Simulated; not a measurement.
**GaCuSe2 (I-42d): band gap by G0W0 on PBE**

Aim: the quasiparticle gap of GaCuSe2 (I-42d), starting from PBE.

Program: an electronic-structure code. Level of theory: PBE, then G0W0 on it, plane waves, PAW. Results are calculated unless marked as measured.

**Experimental background.**

- Gap 1.72 eV: thermal gap from intrinsic conductivity perpendicular to c, 380-530 K; temperature-dependent electrical conductivity; bulk crystal (n-type Bridgman-grown single crystal) (“Growth and anisotropy of transport properties of CuGaSe2 single crystals”, 2018, pmc:6251020).

- Gap 1.7 eV: thermal gap from Hall coefficient in intrinsic region, perpendicular to c; temperature-dependent Hall effect; bulk crystal (n-type Bridgman-grown single crystal) (“Growth and anisotropy of transport properties of CuGaSe2 single crystals”, 2018, pmc:6251020).

Most raw output is cut from this account.

In doubt: one-shot GW on d or f shells is unsure (step 3), so the values of those runs are not to be relied on.

### 1. Set-up

It takes space group I-42d (No. 122, tetragonal). Conventional cell: a = 5.619 Å, b = 5.619 Å, c = 11.026 Å, α = 90.00°, β = 90.00°, γ = 90.00°. Nearest to Ga lie 4 Se at 2.42 Å. Nearest to Cu lie 4 Se at 2.42 Å. Se has 2 Ga at 2.42 Å and 2 Cu at 2.42 Å nearest. Farther neighbours and most contacts between anions are not listed.

As a file:

```cif
data_structure
_symmetry_space_group_name_H-M 'P 1'
_symmetry_Int_Tables_number 1
_cell_length_a 6.7956
_cell_length_b 6.7956
_cell_length_c 6.7956
_cell_angle_alpha 131.158
_cell_angle_beta 131.158
_cell_angle_gamma 71.562
_cell_volume 174.07
loop_
_atom_site_label
_atom_site_type_symbol
_atom_site_fract_x
_atom_site_fract_y
_atom_site_fract_z
_atom_site_occupancy
Ga1 Ga 0.50000 0.50000 0.00000 1
Ga2 Ga 0.25000 0.75000 0.50000 1
Cu3 Cu 0.00000 0.00000 0.00000 1
Cu4 Cu 0.75000 0.25000 0.50000 1
Se5 Se 0.37500 0.37562 0.50062 1
Se6 Se 0.62438 0.12500 0.99938 1
Se7 Se 0.87500 0.87438 0.49938 1
Se8 Se 0.12562 0.62500 0.00062 1
```

The cell and positions come from the Crystallography Open Database and are kept as given unless a step says otherwise.

### 2. The PBE band structure

The cheap functional maps the bands first; the places of the edges decide which points the dearer methods must see.

This step: DFT, PBE, plane waves, PAW; PAW set soft_1.

Input file input.yaml:

```yaml
crystal:
  lattice:
    - [-2.80955, 2.80955, 5.513]
    - [2.80955, -2.80955, 5.513]
    - [2.80955, 2.80955, -5.513]
  atoms:
    - { symbol: Ga, position: [0.5, 0.5, 0.0] }
    - { symbol: Ga, position: [0.25, 0.75, 0.5] }
    - { symbol: Cu, position: [0.0, 0.0, 0.0] }
    - { symbol: Cu, position: [0.75, 0.25, 0.5] }
    - { symbol: Se, position: [0.375, 0.37562, 0.50062] }
    - { symbol: Se, position: [0.62438, 0.125, 0.99938] }
    - { symbol: Se, position: [0.875, 0.87438, 0.49938] }
    - { symbol: Se, position: [0.12562, 0.625, 0.00062] }
kpoints:
  mp_grid: { grid: [6, 6, 6] }
  band_path:
    path:
      - [[0.0, 0.0, 0.0], [0.0, 0.0, 0.5], [0.25, 0.25, 0.25], [0.0, 0.5, 0.0], [0.0, 0.0, 0.0], [0.5, 0.5, -0.5], [0.31492883, 0.68507117, -0.31492883]]
      - [[-0.31492883, 0.31492883, 0.31492883], [0.0, 0.0, 0.0]]
      - [[0.0, 0.0, 0.5], [-0.12985765, 0.12985765, 0.5]]
      - [[0.5, 0.5, -0.12985765], [0.5, 0.5, -0.5]]
    npoints: 10
hamiltonian:
  xc: pbe
  pseudopotentials: { kind: paw, paw: { folder: soft_1 } }
scf:
  occupations: { method: fermi_dirac, width: 0.02 }
  n_extra_bands: 6
output:
  eigenvalues: true
  forces: true
  stress: true
  write_density: true
  write_potential: true
  elf: true
  volumetric_format: npy
```

Command:

```sh
$ dft run input.yaml --threads 3 --pin off --max-ram 92160MiB --backend cuda --events-out ev --progress --plain --runs-dir out --devices 1 --max-vram 13GiB
```

Elapsed: 16 s, on 1 × NVIDIA H100 80GB HBM3 (shared by 6 runs) with 3 threads of AMD EPYC 7R13 (Zen 3), shared host; peak memory 1.1 GiB; 30 s of CPU time.

This step gave:

```
pressure             : 2.849 GPa
filled bands         : 64
gap                  : 0.2338 eV
valence top at       : Γ
conduction bottom at : Γ
least direct gap     : 0.2338 eV
```

The gap is direct, at Γ.

Electronic bands along the path, in eV, zero at the top of the highest nominally filled band:

| point | band 61 | band 62 | band 63 | band 64 | band 65 | band 66 | band 67 | band 68 |
| --- | --- | --- | --- | --- | --- | --- | --- | --- |
| Γ | -1.53 | -0.13 | -0.13 | 0.00 | 0.23 | 1.91 | 2.27 | 3.99 |
| halfway | -1.29 | -1.24 | -0.63 | -0.28 | 1.70 | 2.23 | 3.21 | 3.59 |
| X | -0.82 | -0.82 | -0.50 | -0.50 | 1.19 | 1.19 | 3.32 | 3.32 |
| halfway | -0.83 | -0.83 | -0.60 | -0.60 | 1.40 | 1.40 | 3.21 | 3.21 |
| P | -0.85 | -0.85 | -0.68 | -0.68 | 1.63 | 1.63 | 3.05 | 3.05 |
| halfway | -1.12 | -1.07 | -0.76 | -0.74 | 1.74 | 2.17 | 3.17 | 3.81 |
| N | -1.34 | -1.22 | -1.10 | -0.55 | 2.20 | 2.59 | 3.23 | 4.14 |
| halfway | -1.43 | -1.06 | -0.61 | -0.24 | 1.60 | 2.56 | 2.84 | 3.34 |
| Γ | -1.53 | -0.13 | -0.13 | 0.00 | 0.23 | 1.91 | 2.27 | 3.99 |
| halfway | -1.46 | -0.89 | -0.52 | -0.52 | 1.64 | 2.01 | 2.44 | 2.84 |
| M | -1.23 | -1.23 | -0.91 | -0.91 | 1.88 | 1.88 | 1.96 | 1.96 |
| halfway | -1.28 | -1.08 | -0.94 | -0.78 | 1.85 | 2.13 | 2.20 | 2.46 |
| S | -1.41 | -1.19 | -0.74 | -0.56 | 1.98 | 2.41 | 2.52 | 3.46 |
| jump to S0 | -1.41 | -1.19 | -0.74 | -0.56 | 1.98 | 2.41 | 2.52 | 3.46 |
| halfway | -1.42 | -1.09 | -0.69 | -0.42 | 1.89 | 2.78 | 3.09 | 3.27 |
| Γ | -1.53 | -0.13 | -0.13 | 0.00 | 0.23 | 1.91 | 2.27 | 3.99 |
| jump to X | -0.82 | -0.82 | -0.50 | -0.50 | 1.19 | 1.19 | 3.32 | 3.32 |
| halfway | -0.83 | -0.83 | -0.56 | -0.56 | 1.27 | 1.27 | 3.49 | 3.49 |
| R | -0.85 | -0.85 | -0.69 | -0.69 | 1.47 | 1.47 | 3.84 | 3.84 |
| jump to G | -0.85 | -0.85 | -0.69 | -0.69 | 1.47 | 1.47 | 3.84 | 3.84 |
| halfway | -1.00 | -1.00 | -0.93 | -0.93 | 2.01 | 2.01 | 2.59 | 2.59 |
| M | -1.23 | -1.23 | -0.91 | -0.91 | 1.88 | 1.88 | 1.96 | 1.96 |

Electrostatic potential energy in the ac plane of the conventional cell at fractional y = 0.000, with atoms of Ga and Cu within 0.2 Å of it. With pseudopotentials it is smooth inside the atoms' cores, unlike the true potential.

Ten even steps from '_' (-42 eV) to '@' (22 eV), each cell a mean:
```
__..++##%%%%%%%%%%%%%%%%%%##::__
==++##%%%%%%%%%%%%%%%%%%%%##**==
##%%%%%%%%%%%%%%%%%%%%%%%%%%%%%%
%%%%%%%%%%%%########%%%%%%%%%%%%
%%%%%%%%%%##++::..--**%%%%%%%%%%
%%%%%%%%%%**::______==##%%%%%%%%
%%%%%%%%%%##::____..++##%%%%%%%%
%%%%%%%%%%##**====++##%%%%%%%%%%
%%%%%%%%%%%%%%%%%%%%%%%%%%%%%%%%
**####%%%%%%%%%%%%%%%%%%%%######
%%##**##%%%%%%%%%%%%%%%%####**##
@@@@**##%%%%%%%%%%%%%%%%##**%%@@
@@%%**##%%%%%%%%%%%%%%%%##**##@@
****####%%%%%%%%%%%%%%%%%%##****
######%%%%%%%%%%%%%%%%%%%%%%####
%%%%%%%%%%######**####%%%%%%%%%%
%%%%%%%%####**##%%##**##%%%%%%%%
%%%%%%%%##**%%@@@@@@**##%%%%%%%%
%%%%%%%%##**##@@@@%%**##%%%%%%%%
%%%%%%%%%%##********####%%%%%%%%
%%%%%%%%%%%%##########%%%%%%%%%%
####%%%%%%%%%%%%%%%%%%%%%%%%####
..--**%%%%%%%%%%%%%%%%%%%%##++::
____==##%%%%%%%%%%%%%%%%%%**::__
```
Columns run along a (5.6 Å; values clipped at the 3rd and 97th percentile), rows up along c (11.0 Å), edges of the conventional cell, whose origin can differ from the input's. Atoms in or near the plane, at fractional coordinates: Ga at (0.00, 0.50), Ga at (0.50, 0.25), Cu at (0.00, 0.00), Cu at (0.50, 0.75).

ELF in the ac plane of the conventional cell at fractional y = 0.000, with atoms of Ga and Cu within 0.2 Å of it. It is the smooth field of the valence electrons, not physical close to the nuclei.

Values, 24 rows by 16 columns, each cell a mean:
```
0.40 0.20 0.16 0.17 0.16 0.10 0.04 0.02 0.02 0.03 0.07 0.14 0.17 0.16 0.16 0.30
0.16 0.16 0.19 0.27 0.30 0.23 0.13 0.06 0.05 0.09 0.18 0.28 0.29 0.22 0.17 0.16
0.16 0.19 0.28 0.40 0.44 0.35 0.22 0.14 0.13 0.17 0.29 0.41 0.43 0.34 0.22 0.16
0.10 0.16 0.27 0.38 0.40 0.30 0.20 0.16 0.16 0.17 0.24 0.36 0.40 0.33 0.21 0.12
0.03 0.06 0.13 0.21 0.23 0.18 0.16 0.17 0.19 0.16 0.17 0.21 0.23 0.17 0.09 0.04
0.01 0.02 0.06 0.12 0.16 0.16 0.16 0.42 0.58 0.23 0.16 0.16 0.14 0.08 0.04 0.02
0.02 0.04 0.10 0.17 0.19 0.16 0.16 0.31 0.42 0.20 0.15 0.17 0.19 0.13 0.06 0.02
0.05 0.11 0.24 0.35 0.34 0.23 0.17 0.16 0.16 0.16 0.19 0.30 0.36 0.30 0.16 0.07
0.16 0.23 0.37 0.48 0.49 0.39 0.24 0.17 0.16 0.19 0.31 0.45 0.50 0.43 0.29 0.18
0.24 0.28 0.38 0.45 0.43 0.34 0.21 0.12 0.10 0.16 0.28 0.40 0.45 0.42 0.32 0.25
0.15 0.21 0.28 0.32 0.26 0.17 0.09 0.04 0.03 0.06 0.13 0.22 0.31 0.30 0.25 0.17
0.10 0.09 0.23 0.24 0.17 0.07 0.03 0.01 0.01 0.02 0.05 0.11 0.22 0.24 0.16 0.04
0.06 0.12 0.25 0.29 0.23 0.13 0.06 0.02 0.02 0.04 0.09 0.18 0.28 0.27 0.19 0.07
0.21 0.25 0.34 0.44 0.40 0.29 0.16 0.07 0.05 0.11 0.23 0.35 0.44 0.40 0.29 0.22
0.23 0.30 0.43 0.50 0.50 0.43 0.30 0.18 0.16 0.24 0.38 0.47 0.51 0.47 0.36 0.25
0.12 0.19 0.33 0.44 0.50 0.47 0.35 0.25 0.24 0.29 0.42 0.50 0.48 0.39 0.26 0.14
0.04 0.08 0.17 0.29 0.38 0.33 0.25 0.17 0.15 0.21 0.29 0.37 0.34 0.23 0.12 0.05
0.01 0.03 0.06 0.14 0.24 0.25 0.16 0.04 0.08 0.09 0.23 0.25 0.19 0.09 0.04 0.02
0.02 0.03 0.06 0.13 0.24 0.26 0.19 0.07 0.07 0.12 0.24 0.26 0.19 0.09 0.04 0.02
0.05 0.09 0.18 0.28 0.36 0.35 0.28 0.22 0.21 0.25 0.32 0.37 0.32 0.23 0.13 0.06
0.13 0.19 0.32 0.44 0.49 0.45 0.34 0.25 0.23 0.29 0.40 0.48 0.48 0.39 0.24 0.15
0.16 0.18 0.26 0.41 0.47 0.40 0.25 0.14 0.12 0.19 0.33 0.45 0.45 0.33 0.20 0.16
0.19 0.16 0.17 0.23 0.29 0.24 0.13 0.05 0.04 0.08 0.19 0.28 0.27 0.19 0.16 0.18
0.60 0.23 0.15 0.16 0.15 0.10 0.04 0.02 0.01 0.03 0.07 0.13 0.16 0.15 0.16 0.43
```
Columns run along a (5.6 Å), rows up along c (11.0 Å), edges of the conventional cell, whose origin can differ from the input's. Atoms in or near the plane, at fractional coordinates: Ga at (0.00, 0.50), Ga at (0.50, 0.25), Cu at (0.00, 0.00), Cu at (0.50, 0.75).

### 3. G0W0 on the 4×4×4 mesh

Now the one-shot GW correction: screening in the RPA, then the self-energy of the levels asked for. This step takes PAW set soft_1 files.

This step: G0W0 on PBE, plane waves, PAW; PAW set soft_1.

input.yaml, the sections that differ from step 2:

```yaml
kpoints:
  mp_grid: { grid: [4, 4, 4] }
scf:
  occupations: { method: fixed }
gw:
  n_empty_bands: 1035
  ecut_chi: 190.0
  qp_bands: [v2, c2]
  qp_kpoints: band_edges
  screening: { model: contour_deformation }
# crystal, hamiltonian: as in step 2
# output: removed
```

The job ended after 7.5 min (1 × NVIDIA H100 80GB HBM3 (shared by 6 runs) with 3 threads; peak memory 5 GiB).

Numbers from this step:

```yaml
bands_summed: 1099
rpa_eps_infinity_on_this_mesh_eigenvalues: 45.69, 45.69, 136.1
plane_waves_in_the_screening_matrix: 1033
q_points_in_the_mesh: 64
g0w0_gap_on_the_mesh: 0.6538 eV
k_of_the_valence_top: 0, 0, 0
k_of_the_conduction_bottom: 0, 0, 0
starting_gap_on_the_mesh: 0.2316 eV
z_at_the_valence_top: 0.6650
z_at_the_conduction_bottom: 0.7269
least_direct_g0w0_gap_on_the_computed_points: 0.6538 eV
```

The gap on the mesh goes from 0.23 eV to 0.65 eV, a correction of +0.42 eV. Between the two edge states, bare exchange in place of the xc potential would open the gap by 8.64 eV, and correlation takes back 8.22 eV.

Limits: finite bands, cutoff and mesh; mesh may overstate the screening; d shell near the gap, gap tends to lie low; no spin-orbit coupling; coarse k mesh. v1 is the top filled band, c1 the lowest empty one. Levels before and after the correction, in eV, zero at the valence-band top of each column:

|  | conduction bottom | valence top |
| --- | --- | --- |
| Kohn-Sham | 0.23 | 0.00 |
| G0W0 | 0.65 | 0.00 |

|  | level | occupation | energy (eV) |
| --- | --- | --- | --- |
| Kohn-Sham | Γ v2 | 2 | -0.128 |
| Kohn-Sham | Γ v1 | 2 | 0.000 |
| Kohn-Sham | Γ c1 | 0 | 0.232 |
| Kohn-Sham | Γ c2 | 0 | 1.905 |
| G0W0 | Γ v2 | 2 | -0.133 |
| G0W0 | Γ v1 | 2 | 0.000 |
| G0W0 | Γ c1 | 0 | 0.654 |
| G0W0 | Γ c2 | 0 | 2.181 |

The parts of the quasiparticle energy at the two band edges (eV; QP = start + Σx + Σc − Vxc):

| run | edge | start | Σx | Σc | Vxc | Z | QP |
| --- | --- | --- | --- | --- | --- | --- | --- |
| G0W0 | valence top | 8.54 | -31.69 | 4.57 | -26.75 | 0.67 | 8.17 |
| G0W0 | conduction bottom | 8.77 | -11.19 | -3.64 | -14.89 | 0.73 | 8.83 |

### 4. Spin-orbit coupling

The many-body steps leave out spin-orbit coupling, so its effect is taken from a two-component run, with twice the bands.

This step: DFT, PBE with spin-orbit coupling, plane waves, PAW; PAW set soft_1.

Changes to input.yaml since step 3:

```diff
@@ -15,13 +15,26 @@
 kpoints:
-  mp_grid: { grid: [4, 4, 4] }
+  mp_grid: { grid: [6, 6, 6] }
+  band_path:
+    path:
+      - [0.0, 0.0, 0.0]
+      - [0.0, 0.0, 0.5]
+      - [0.25, 0.25, 0.25]
+      - [0.0, 0.5, 0.0]
+      - [0.5, 0.5, -0.5]
+      - [0.31492883, 0.68507117, -0.31492883]
+      - [-0.31492883, 0.31492883, 0.31492883]
+      - [-0.12985765, 0.12985765, 0.5]
+    npoints: 1
 hamiltonian:
   xc: pbe
-  pseudopotentials: { kind: paw, paw: { folder: soft_1 } }
+  pseudopotentials: { kind: paw_fr, paw: { folder: soft_1 } }
 scf:
-  occupations: { method: fixed }
-gw:
-  n_empty_bands: 1035
-  ecut_chi: 190.0
-  qp_bands: [v2, c2]
-  qp_kpoints: band_edges
-  screening: { model: contour_deformation }
+  occupations: { method: fermi_dirac, width: 0.02 }
+  n_extra_bands: 12
+magnetization:
+  noncollinear: true
+  spin_orbit: true
+output:
+  eigenvalues: true
+  forces: true
+  stress: true
```

Run time: 19 s. Hardware: 1 × NVIDIA H100 80GB HBM3 (shared by 6 runs) with 3 threads; peak memory 1.2 GiB.

Numbers from this step:

- pressure: 2.859 GPa
- gap: 0.2018 eV
- valence top at: Γ
- conduction bottom at: Γ
- least direct gap: 0.2018 eV

The gap stands −0.03 eV against PBE.

With spin-orbit coupling the PBE gap goes from 0.234 eV to 0.202 eV, a change of −0.032 eV, read at the same corners and edge points and on the mesh. Added to the G0W0 gap, 0.654 eV, it gives 0.622 eV.

### 5. Summary of results

```
PBE gap                    : 0.23 eV, direct
G0W0 gap on the mesh       : 0.65 eV, from k = Γ to k = Γ
with the spin-orbit change : 0.62 eV
GW settings                : 4×4×4 mesh, 1035 empty bands, screening to 190 eV, PAW set soft_1 files
known limits               : not at the basis limit; mesh may overstate the screening; d shell near the gap, gap tends to lie low; coarse k mesh
```

**Reading.** G0W0 changes the gap by +0.42 eV, from 0.23 eV to 0.65 eV on the mesh: the valence edge shifts by −0.37 eV and the conduction edge by +0.06 eV on the run's own scale. Z is 0.67 and 0.73 at the edges. The GW step took 7.5 min, about 27 times the 16 s of the PBE step. The run is at finite bands, cutoff and mesh; with a second rung (545 bands and 114 eV gave 0.76 eV, 1099 bands and 190 eV 0.65 eV), a line in one over the bands estimates the limit at 0.55 eV on this mesh. Against experiment, by G0W0@PBE with the spin-orbit change: the gap of 0.62 eV lies −1.10 eV from the measured 1.72 eV (transport, 2018); the gap of 0.62 eV lies −1.08 eV from the measured 1.7 eV (transport, 2018). The step to the limit would move the fundamental gap by −0.10 eV. The calculation has static nuclei and no excitons; a measured gap holds zero-point and thermal motion, which mostly lowers it. The 4×4×4 mesh is coarse for this cell (its supercell is 27 Å along the shortest edge). The RPA ε∞ on it, from the PBE start, is 45.69 and 136.09; such meshes misread the long-range screening, most where the gap is narrow. The RPA ε∞ on this mesh reaches over 25; with a narrow direct gap a coarse mesh can overstate it, and the correction is then too small. A d shell, filled or nearly so, lies near the gap. One-shot GW converges very slowly in bands there, not always from below, and on a semilocal start the gap tends to come out low; starts rich in exact exchange can overshoot instead.

[Paths, hosts, dates, memory and timing lines, banners, echoed tables and standing remarks are left out of the program output.]

[Logs are printed without paths, hosts, clocks, repeated set-up lines and the standing remarks that a program may print on its own settings, such as how far it seeks lower states.]

[Runs of the session that timed out or met a known fault of the program may be left out.]

[Cells called generated may have been cut or substituted from an entry of the Crystallography Open Database or the Materials Project.]

[Hosts, paths, dates, database ids (printed as entryN), source tags and the programs' standing remarks are cut or masked in the printed files.]
